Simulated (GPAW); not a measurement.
Consider MgSe (P6_3mc).

```cif
data_structure
_symmetry_space_group_name_H-M 'P 1'
_symmetry_Int_Tables_number 1
_cell_length_a 4.2215
_cell_length_b 4.2215
_cell_length_c 6.8167
_cell_angle_alpha 90.000
_cell_angle_beta 90.000
_cell_angle_gamma 120.000
_cell_volume 105.20
loop_
_atom_site_label
_atom_site_type_symbol
_atom_site_fract_x
_atom_site_fract_y
_atom_site_fract_z
_atom_site_occupancy
Se1 Se 0.33333 0.66667 0.37669 1
Se2 Se 0.66667 0.33333 0.87669 1
Mg3 Mg 0.33333 0.66667 0.99831 1
Mg4 Mg 0.66667 0.33333 0.49831 1
```

Absorber: atom 1, with 4 Mg at 2.57 Å (tetrahedral, site symmetry 3m). Method: GPAW, LDA, full core hole (charged cell), 12-atom cell with 7.3 Å between holes, 3×3×3 k points, dipole transitions, Gaussian full width 2.33 eV up to 4 eV, rising linearly to 3.5 eV at 25 eV.

Question: Predict the near-edge structure at the Se K edge.

Main maxima up to 30 eV above the zero (height): 4.4 eV (1.64) and 15.6 eV (1.16). A K edge sees empty p states on the absorber. 

The Se K spectrum (energy from the lowest empty level; intensity scaled to a mean of 1 over the first 20 eV; polarised curves are means over the symmetry-equivalent atoms):

| E (eV) | isotropic | ε ⊥ c | ε ∥ c |
| --- | --- | --- | --- |
| -2.0 | 0.00 | 0.00 | 0.00 |
| -1.0 | 0.01 | 0.01 | 0.01 |
| 0.0 | 0.06 | 0.07 | 0.06 |
| 1.0 | 0.30 | 0.30 | 0.30 |
| 2.0 | 0.77 | 0.78 | 0.77 |
| 3.0 | 1.29 | 1.32 | 1.21 |
| 4.0 | 1.60 | 1.64 | 1.53 |
| 5.0 | 1.59 | 1.55 | 1.69 |
| 6.0 | 1.30 | 1.26 | 1.39 |
| 7.0 | 1.00 | 1.03 | 0.93 |
| 8.0 | 0.83 | 0.86 | 0.78 |
| 9.0 | 0.73 | 0.71 | 0.77 |
| 10.0 | 0.74 | 0.72 | 0.77 |
| 11.0 | 0.86 | 0.87 | 0.86 |
| 12.0 | 0.97 | 0.99 | 0.94 |
| 13.0 | 1.01 | 1.02 | 0.98 |
| 14.0 | 1.06 | 1.05 | 1.08 |
| 15.0 | 1.14 | 1.12 | 1.19 |
| 16.0 | 1.16 | 1.14 | 1.19 |
| 17.0 | 1.08 | 1.07 | 1.08 |
| 18.0 | 0.98 | 1.00 | 0.96 |
| 19.0 | 0.95 | 0.97 | 0.91 |
| 20.0 | 0.96 | 0.97 | 0.92 |
| 21.0 | 0.97 | 0.99 | 0.94 |
| 22.0 | 0.96 | 0.98 | 0.91 |
| 23.0 | 0.91 | 0.94 | 0.86 |
| 24.0 | 0.85 | 0.86 | 0.82 |
| 25.0 | 0.77 | 0.76 | 0.79 |
| 26.0 | 0.71 | 0.68 | 0.77 |
| 27.0 | 0.66 | 0.61 | 0.74 |
| 28.0 | 0.63 | 0.60 | 0.70 |
| 29.0 | 0.63 | 0.61 | 0.66 |
| 30.0 | 0.64 | 0.64 | 0.65 |
| 31.0 | 0.68 | 0.68 | 0.67 |
| 32.0 | 0.72 | 0.72 | 0.73 |

The script folds with a Gaussian, whereas the core hole's own line is a Lorentzian, so the onset is too steep and the first peak too high. The mesh is coarse (0.35 Å⁻¹ between points), so small maxima may be mesh ripples. The structure is a computed Materials Project entry and may be a hypothetical form.

What the underlying runs cost (GPAW, LDA, MgSe, cutoff 430 eV), all on 4 MPI ranks of Intel Xeon Platinum 8488C (Sapphire Rapids), shared host:

| run | atoms | k-mesh | spectrum's k-mesh | empty bands | core hole | wall time |
| --- | --- | --- | --- | --- | --- | --- |
| SCF | 4 | 7×7×4 | – | – | – | 19 s |
| core-level spectrum | 12 | 3×3×3 | 3×3×3 | 190 | FCH | 2 min |

[Banner, clock and machine lines of the logs are left out without a mark of their own.]

[Logs are printed without paths, hosts, clocks, repeated set-up lines and the standing remarks that a program may print on its own settings, such as how far it seeks lower states.]

[Hosts, paths, dates, database ids (printed as entryN), source tags and the programs' standing remarks are cut or masked in the printed files.]

[Lists of maxima count a maximum above −3 eV only where it reaches 4 % of the highest in the window and stands out from its surroundings by 2 % of it (1.5 % where it reaches 55 %); shoulders and weaker maxima are passed over, and of the rest the first, up to two pre-edge ones and the few strongest are named.]
